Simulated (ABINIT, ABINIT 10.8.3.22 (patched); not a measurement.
## Ca2Pb (Fm-3m): changed settings of a GW run in ABINIT

Aim: change inputs of a GW run on Ca2Pb (Fm-3m) and see what moves.

Main program and level: ABINIT 10.8.3.22 (patched build); LDA and many-body steps on it, plane waves.

## Step 1: Starting point

The structure is cubic, space group Fm-3m (No. 225). Conventional cell: a = 7.603 Å, b = 7.603 Å, c = 7.603 Å, α = 90.00°, β = 90.00°, γ = 90.00°. Ca has 4 Pb at 3.29 Å nearest. Nearest to Pb lie 8 Ca at 3.29 Å. Farther neighbours are not listed.

Structure file:

```cif
data_structure
_symmetry_space_group_name_H-M 'P 1'
_symmetry_Int_Tables_number 1
_cell_length_a 5.3762
_cell_length_b 5.3762
_cell_length_c 5.3762
_cell_angle_alpha 60.000
_cell_angle_beta 60.000
_cell_angle_gamma 60.000
_cell_volume 109.88
loop_
_atom_site_label
_atom_site_type_symbol
_atom_site_fract_x
_atom_site_fract_y
_atom_site_fract_z
_atom_site_occupancy
Ca1 Ca 0.75000 0.75000 0.75000 1
Ca2 Ca 0.25000 0.25000 0.25000 1
Pb3 Pb 0.00000 0.00000 0.00000 1
```

The cell and positions are those that the Materials Project relaxed with its own functionals (PBE, PBE+U or r2SCAN), kept fixed. Spin-orbit coupling is left out unless a step names it.

## Step 2: Screening, 2×2×2 mesh, 99 bands, screening to 122.5 eV

This step: ABINIT 10.8.3.22 (patched build); RPA screening on LDA, plane waves, norm-conserving pseudopotentials.

The RPA dielectric matrix is built and inverted for each q.

run.abi reads:

```
acell 3*1.0 Angstrom
rprim 
  0.000000000000 3.801573480000 3.801573480000
  3.801573480000 0.000000000000 3.801573480000
  3.801573480000 3.801573480000 0.000000000000
ntypat 2
znucl 20 82
natom 3
typat 1 1 2
xred 
  0.750000000000 0.750000000000 0.750000000000
  0.250000000000 0.250000000000 0.250000000000
  0.000000000000 0.000000000000 0.000000000000
pp_dirpath "pseudos"
pseudos "Ca.upf, Pb.upf"
ecut 30
ngkpt 2 2 2
nshiftk 1
shiftk 0 0 0
kptopt 1
chksymbreak 0
istwfk *1
occopt 1
irdwfk 1
optdriver 3
nband 99
ecuteps 4.5
inclvkb 2
awtr 1
symchi 1
indata_prefix "in"
outdata_prefix "out"
tmpdata_prefix "tmp"
```

The run is started by

```
abinit run.abi > log
```

Log:

```text
.Version 10.8.3.22 of ABINIT. v10.8.2 released Aug 2026.

 Symmetries : space group Fm -3 m (#225); Bravais cF (face-center cubic)
[... echo of the input left out ...]
== DATASET  1 ==================================================================
-   mpi_nproc: 1, omp_nthreads: -1 (-1 if OMP is not activated)

--- !DatasetInfo
iteration_state: {dtset: 1, }
dimensions: {natom: 3, nkpt: 3, mband: 99, nsppol: 1, nspinor: 1, nspden: 1, mpw: 5817, }
cutoff_energies: {ecut:  30.0, pawecutdg:  -1.0, }
electrons: {nelect:   3.40000000E+01, charge:   0.00000000E+00, occopt:   1.00000000E+00, tsmear:   1.00000000E-02, }

 SCREENING: Calculation of the susceptibility and dielectric matrices

 Based on a program developped by R.W. Godby, V. Olevano, G. Onida, and L. Reining.
 Incorporated in ABINIT by V. Olevano, G.-M. Rignanese, and M. Torrent.
.Using double precision arithmetic ; gwpc =  8

[... cell and pseudopotentials left out ...]
--------------------------------------------------------------------------------

 ==== K-mesh for the wavefunctions ====
 Number of points in the irreducible wedge :     3
[... list of points left out ...]
 Together with 48 symmetry operations and time-reversal symmetry
 yields     8 points in the full Brillouin Zone.

 ==== Q-mesh for the screening function ====
 Number of points in the irreducible wedge :     3
[... list of points left out ...]
 Together with 48 symmetry operations and time-reversal symmetry
 yields     8 points in the full Brillouin Zone.

 setmesh: FFT mesh size selected  =    36x   36x   36
          total number of points  =        46656

 vcoul_init : cutoff-mode = AUXILIARY_FUNCTION
 q-points for optical limit:   1
     1)      0.000010    0.000020    0.000030

- screening: taking advantage of time-reversal symmetry
- Maximum band index for partially occupied states nbvw = 17
- Remaining bands to be divided among processors   nbcw = 82
- Number of bands treated by each node ~82

 Number of electrons calculated from density =   34.0000; Expected =   34.0000
 average of density, n =  0.045852
 r_s =    1.7332
 omega_plasma =   20.6555 [eV]

 calculating chi0 at frequencies [eV] :
  1    0.000000E+00    0.000000E+00
  2    0.000000E+00    2.065555E+01

--------------------------------------------------------------------------------
  q-point number  1        q = ( 0.000000, 0.000000, 0.000000) [r.l.u.]
--------------------------------------------------------------------------------
[... chi0 elements left out ...]
 For q-point:  0.000010 0.000020 0.000030
  dielectric constant =  56.9336
  dielectric constant without local fields =  74.3502

  Average fulfillment of the sum rule on Im[epsilon] for q-point    1 :     60.86  [%]
[... wings left out ...]
  q-point number  2        q = ( 0.500000, 0.000000, 0.000000) [r.l.u.]
--------------------------------------------------------------------------------
[... chi0 elements left out ...]
  Average fulfillment of the sum rule on Im[epsilon] for q-point    2 :     69.41  [%]

 [... 1 further q-points ...]
```

It took 29 s on 1 MPI rank of Intel Xeon Platinum 8375C at 2.90GHz (Ice Lake), shared host; peak memory 0.34 GiB.

Numbers from this step:

```
ε∞ with local fields, on this mesh, along the program's q direction : 56.93
the same without local fields                                       : 74.35
plasma frequency                                                    : 20.66 eV
plane waves in the screening matrix                                 : 331
```

Local fields lower ε∞ by 23 %. On a Γ-centred mesh this coarse the value itself is usually too large, while a short band sum pulls it down.

## Step 3: Base

The self-energy is evaluated for the states that the input lists, and the levels follow from it, in one-shot runs by the linearised quasiparticle equation.

This step: G0W0 on LDA, plane waves, norm-conserving pseudopotentials.

Changes to run.abi since step 2:

```diff
@@ -24,8 +24,19 @@
 irdwfk 1
-optdriver 3
+optdriver 4
 nband 99
+gwcalctyp 0
+ecutsigx 30
+symsigma 1
+nkptgw 3
+kptgw 
+  0.5000000000 0.0000000000 0.0000000000
+  0.5000000000 0.5000000000 0.0000000000
+  0.0000000000 0.0000000000 0.0000000000
+bdgw 
+  16 20
+  16 19
+  15 20
 ecuteps 4.5
-inclvkb 2
-awtr 1
-symchi 1
+irdscr 1
+ppmodel 1
 indata_prefix "in"
```

The run is started by

```
abinit run.abi > log
```

Log:

```text
.Version 10.8.3.22 of ABINIT. v10.8.2 released Aug 2026.

 Symmetries : space group Fm -3 m (#225); Bravais cF (face-center cubic)
[... echo of the input left out ...]
== DATASET  1 ==================================================================
-   mpi_nproc: 1, omp_nthreads: -1 (-1 if OMP is not activated)

--- !DatasetInfo
iteration_state: {dtset: 1, }
dimensions: {natom: 3, nkpt: 3, mband: 99, nsppol: 1, nspinor: 1, nspden: 1, mpw: 5817, }
cutoff_energies: {ecut:  30.0, pawecutdg:  -1.0, }
electrons: {nelect:   3.40000000E+01, charge:   0.00000000E+00, occopt:   1.00000000E+00, tsmear:   1.00000000E-02, }

 SIGMA: Calculation of the GW corrections

 Based on a program developped by R.W. Godby, V. Olevano, G. Onida, and L. Reining.
 Incorporated in ABINIT by V. Olevano, G.-M. Rignanese, and M. Torrent.
.Using double precision arithmetic ; gwpc =  8

[... cell and pseudopotentials left out ...]
--------------------------------------------------------------------------------

 ==== K-mesh for the wavefunctions ====
 Number of points in the irreducible wedge :     3
[... list of points left out ...]
 Together with 48 symmetry operations and time-reversal symmetry
 yields     8 points in the full Brillouin Zone.

 ==== Q-mesh for screening function ====
 Number of points in the irreducible wedge :     3
[... list of points left out ...]
 Together with 48 symmetry operations and time-reversal symmetry
 yields     8 points in the full Brillouin Zone.

 vcoul_init : cutoff-mode = AUXILIARY_FUNCTION
 q-points for optical limit:   1
     1)      0.000010    0.000020    0.000030
 setmesh: FFT mesh size selected  =    50x   50x   50
          total number of points  =       125000

 Number of electrons calculated from density =   34.0000; Expected =   34.0000
 average of density, n =  0.045852
 r_s =    1.7332
 omega_plasma =   20.6555 [eV]

 === KS Band Gaps ===
  >>>> For spin  1
   Minimum direct gap =   0.7222 [eV], located at k-point      :   0.5000  0.5000  0.0000
   Fundamental gap    =   0.6721 [eV], Top of valence bands at :   0.5000  0.0000  0.0000
                                       Bottom of conduction at :   0.5000  0.5000  0.0000
 SIGMA fundamental parameters:
 PLASMON POLE MODEL  1
 number of plane-waves for SigmaX                 5817
 number of plane-waves for SigmaC and W            331
 number of plane-waves for wavefunctions          5817
 number of bands                                    99
 number of independent spin polarizations            1
 number of spinorial components                      1
 number of k-points in IBZ                           3
 number of q-points in IBZ                           3
 number of symmetry operations                      48
 number of k-points in BZ                            8
 number of q-points in BZ                            8
 number of frequencies for dSigma/dE                 9
 frequency step for dSigma/dE [eV]                0.25
 number of omega for Sigma on real axis              0
 max omega for Sigma on real axis  [eV]           0.00
 zcut for avoiding poles [eV]                     0.10

 EPSILON^-1 parameters (SCR file):
 dimension of the eps^-1 matrix on file            331
 dimension of the eps^-1 matrix used               331
 number of plane-waves for wavefunctions          5817
 number of bands                                    99
 number of q-points in IBZ                           3
 number of frequencies                               2
 number of real frequencies                          1
 number of imag frequencies                          1

 matrix elements of self-energy operator (all in [eV])

 Perturbative Calculation

--- !SelfEnergy_ee
iteration_state: {dtset: 1, }
kpoint     : [   0.500,    0.000,    0.000, ]
spin       : 1
KS_gap     :    2.080
QP_gap     :    2.742
Delta_QP_KS:    0.662
data: !SigmaeeData |
     Band     E0 <VxcDFT>   SigX SigC(E0)      Z dSigC/dE  Sig(E)    E-E0       E
       16   3.272 -10.570 -11.729   1.114   0.779  -0.284 -10.605  -0.035   3.237
       17   3.272 -10.570 -11.729   1.114   0.779  -0.284 -10.605  -0.035   3.237
       18   5.351  -9.165  -4.494  -3.864   0.778  -0.285  -8.538   0.628   5.979
       19   5.525 -10.666  -5.051  -4.259   0.762  -0.312  -9.633   1.033   6.558
       20   5.525 -10.666  -5.051  -4.259   0.762  -0.312  -9.633   1.033   6.558

--- !SelfEnergy_ee
iteration_state: {dtset: 1, }
kpoint     : [   0.500,    0.500,    0.000, ]
spin       : 1
KS_gap     :    0.722
QP_gap     :    1.508
Delta_QP_KS:    0.786
data: !SigmaeeData |
     Band     E0 <VxcDFT>   SigX SigC(E0)      Z dSigC/dE  Sig(E)    E-E0       E
       16   3.222  -9.967 -11.595   1.279   0.782  -0.279 -10.240  -0.273   2.948
[...]
--- !SelfEnergy_ee
iteration_state: {dtset: 1, }
kpoint     : [   0.000,    0.000,    0.000, ]
spin       : 1
KS_gap     :    1.100
QP_gap     :    1.473
Delta_QP_KS:    0.373
data: !SigmaeeData |
     Band     E0 <VxcDFT>   SigX SigC(E0)      Z dSigC/dE  Sig(E)    E-E0       E
[...]
18   4.156  -8.714  -4.718  -3.430   0.792  -0.263  -8.266   0.447   4.604
       19   5.088 -11.732  -5.682  -4.343   0.757  -0.321 -10.440   1.293   6.381
       20   5.088 -11.732  -5.682  -4.343   0.757  -0.321 -10.440   1.293   6.381

 New Fermi energy :        1.413643E-01 Ha ,    3.846718E+00 eV

 === QP Band Gaps ===
  >>>> For spin  1
   Minimum direct gap =   1.4731 [eV], located at k-point      :   0.0000  0.0000  0.0000
   Fundamental gap    =   1.2190 [eV], Top of valence bands at :   0.5000  0.0000  0.0000
                                       Bottom of conduction at :   0.5000  0.5000  0.0000

== END DATASET(S) ==============================================================
================================================================================

 -outvars: echo values of variables after computation  --------
           etotal      0.0000000000E+00
            nband          99
             nkpt           3
          spgroup         225
 [... the other variables as echoed above ...]

 Calculation completed.
```

Wall time 30 s (1 MPI rank); peak memory 0.37 GiB.

Numbers from this step:

| Quantity | Value |
| --- | --- |
| G0W0 gap on the points computed | 1.219 eV |
| starting gap on the mesh | 0.6721 eV |
| k of the valence top | 0.5, 0, 0 |
| k of the conduction bottom | 0.5, 0.5, 0 |
| Z at the valence top | 0.779 |
| Z at the conduction bottom | 0.786 |
| least direct G0W0 gap on the computed points | 1.473 eV |

The gap on the mesh goes from 0.67 eV to 1.22 eV, a correction of +0.55 eV.

## Step 4: Coulomb singularity

Changes to run.abi since step 3:

```diff
@@ -41,2 +41,3 @@
 ppmodel 1
+gw_icutcoul 0
 indata_prefix "in"
```

The run is started by

```
abinit run.abi > log
```

Log:

```text
.Version 10.8.3.22 of ABINIT. v10.8.2 released Aug 2026.

 Symmetries : space group Fm -3 m (#225); Bravais cF (face-center cubic)
[... echo of the input left out ...]
== DATASET  1 ==================================================================
-   mpi_nproc: 1, omp_nthreads: -1 (-1 if OMP is not activated)

--- !DatasetInfo
iteration_state: {dtset: 1, }
dimensions: {natom: 3, nkpt: 3, mband: 99, nsppol: 1, nspinor: 1, nspden: 1, mpw: 5817, }
cutoff_energies: {ecut:  30.0, pawecutdg:  -1.0, }
electrons: {nelect:   3.40000000E+01, charge:   0.00000000E+00, occopt:   1.00000000E+00, tsmear:   1.00000000E-02, }

 SIGMA: Calculation of the GW corrections

 Based on a program developped by R.W. Godby, V. Olevano, G. Onida, and L. Reining.
 Incorporated in ABINIT by V. Olevano, G.-M. Rignanese, and M. Torrent.
.Using double precision arithmetic ; gwpc =  8

[... cell and pseudopotentials left out ...]
--------------------------------------------------------------------------------

 ==== K-mesh for the wavefunctions ====
 Number of points in the irreducible wedge :     3
[... list of points left out ...]
 Together with 48 symmetry operations and time-reversal symmetry
 yields     8 points in the full Brillouin Zone.

 ==== Q-mesh for screening function ====
 Number of points in the irreducible wedge :     3
[... list of points left out ...]
 Together with 48 symmetry operations and time-reversal symmetry
 yields     8 points in the full Brillouin Zone.

 === Spherical cutoff ===

  Cutoff radius .........    11.2298 [Bohr]
  Volume of the sphere ..    5932.08 [Bohr^3]
 q-points for optical limit:   1
     1)      0.000010    0.000020    0.000030
 setmesh: FFT mesh size selected  =    50x   50x   50
          total number of points  =       125000

[...]
Perturbative Calculation

--- !SelfEnergy_ee
iteration_state: {dtset: 1, }
kpoint     : [   0.500,    0.000,    0.000, ]
spin       : 1
KS_gap     :    2.080
QP_gap     :    2.803
Delta_QP_KS:    0.723
data: !SigmaeeData |
     Band     E0 <VxcDFT>   SigX SigC(E0)      Z dSigC/dE  Sig(E)    E-E0       E
       16   3.272 -10.570 -12.195   1.206   0.772  -0.295 -10.894  -0.323   2.949
       17   3.272 -10.570 -12.195   1.206   0.772  -0.295 -10.894  -0.323   2.949
       18   5.351  -9.165  -4.583  -4.063   0.770  -0.299  -8.765   0.400   5.751
[...]
--- !SelfEnergy_ee
iteration_state: {dtset: 1, }
kpoint     : [   0.500,    0.500,    0.000, ]
spin       : 1
KS_gap     :    0.722
QP_gap     :    1.511
Delta_QP_KS:    0.789
data: !SigmaeeData |
     Band     E0 <VxcDFT>   SigX SigC(E0)      Z dSigC/dE  Sig(E)    E-E0       E
[...]
--- !SelfEnergy_ee
iteration_state: {dtset: 1, }
kpoint     : [   0.000,    0.000,    0.000, ]
spin       : 1
KS_gap     :    1.100
QP_gap     :    1.480
Delta_QP_KS:    0.380
data: !SigmaeeData |
     Band     E0 <VxcDFT>   SigX SigC(E0)      Z dSigC/dE  Sig(E)    E-E0       E
[...]
19   5.088 -11.732  -5.781  -4.509   0.751  -0.331 -10.648   1.084   6.172
       20   5.088 -11.732  -5.781  -4.509   0.751  -0.331 -10.648   1.084   6.172

 New Fermi energy :        1.307826E-01 Ha ,    3.558775E+00 eV

 === QP Band Gaps ===
  >>>> For spin  1
   Minimum direct gap =   1.4803 [eV], located at k-point      :   0.0000  0.0000  0.0000
   Fundamental gap    =   1.2200 [eV], Top of valence bands at :   0.5000  0.0000  0.0000
                                       Bottom of conduction at :   0.5000  0.5000  0.0000

== END DATASET(S) ==============================================================
================================================================================

 -outvars: echo values of variables after computation  --------
           etotal      0.0000000000E+00
            nband          99
             nkpt           3
          spgroup         225
 [... the other variables as echoed above ...]

 Calculation completed.
```

Wall time 31 s (1 MPI rank); peak memory 0.37 GiB.

Numbers from this step:

| Property | Result |
| --- | --- |
| G0W0 gap on the points computed | 1.220 eV |
| starting gap on the mesh | 0.6721 eV |
| k of the valence top | 0.5, 0, 0 |
| k of the conduction bottom | 0.5, 0.5, 0 |
| Z at the valence top | 0.772 |
| Z at the conduction bottom | 0.777 |
| least direct G0W0 gap on the computed points | 1.48 eV |

Against G0W0 in ABINIT (2×2×2 mesh, 99 bands, screening to 122.5 eV, Godby-Needs plasmon pole), the gap moves by +0.001 eV.

## Step 5: The runs together

Times are wall times on 1 MPI rank of Intel Xeon Platinum 8375C at 2.90GHz (Ice Lake), shared host, good to a factor of about two. A run's time includes the screening step that it read.

```tsv
run	mesh	bands	screening cutoff (eV)	DFT gap (eV)	gap on the mesh (eV)	direct (eV)	ε∞ used	time
base	2×2×2	99	122.5	0.672	1.219	1.473	56.93	59 s
Coulomb singularity	2×2×2	99	122.5	0.672	1.220	1.480	56.93	59 s
```

## Step 6: Results

| Property | Result |
| --- | --- |
| base | 1.219 eV |
| Coulomb singularity | 1.220 eV |
| known limits | not at the basis limit; exchange with frozen shells missing; mesh may overstate the screening; no spin-orbit coupling; coarse k mesh |

**Reading.** Coulomb singularity: no change against base (keys changed: gw_icutcoul). Bands and cutoff are finite, so the gap is not at the basis limit. The miss can reach some tenths of an eV and take either sign; the mesh is an error of its own. The 2×2×2 mesh is coarse for this cell, which bears on the long-range parts of exchange and screening. Where an edge is built on 6p states of lead, bismuth or thallium, scalar-relativistic gaps usually stand too wide, by a few tenths to over one eV. The norm-conserving file of at least one element keeps a d shell over frozen s and p shells of the same row. Exchange with those shells is missing from the self-energy, an error of 0.3 to 0.9 eV in cases checked, whose sign depends on which edge lies on those atoms. The RPA ε∞ on this mesh reaches over 25; with a narrow direct gap a coarse mesh can overstate it, and the correction is then too small. The many-body steps are scalar-relativistic: spin-orbit coupling is not in them.

[Paths, hosts, dates, memory and timing lines, banners, echoed tables and standing remarks are left out of the program output.]

[Logs are printed without paths, hosts, clocks, repeated set-up lines and the standing remarks that a program may print on its own settings, such as how far it seeks lower states.]

[Runs of the session that timed out or met a known fault of the program may be left out.]

[Hosts, paths, dates, database ids (printed as entryN), source tags and the programs' standing remarks are cut or masked in the printed files.]

[G0W0 gaps are taken among the corrected bands and points alone; a level outside them can change the order at an edge.]

[Where the unnamed code stands beside ABINIT at settings called matched, ABINIT's density can come from a denser mesh and the files from another edition; pairs whose starting gaps differed by over 0.03 eV were left out, so agreement reads better than it is.]
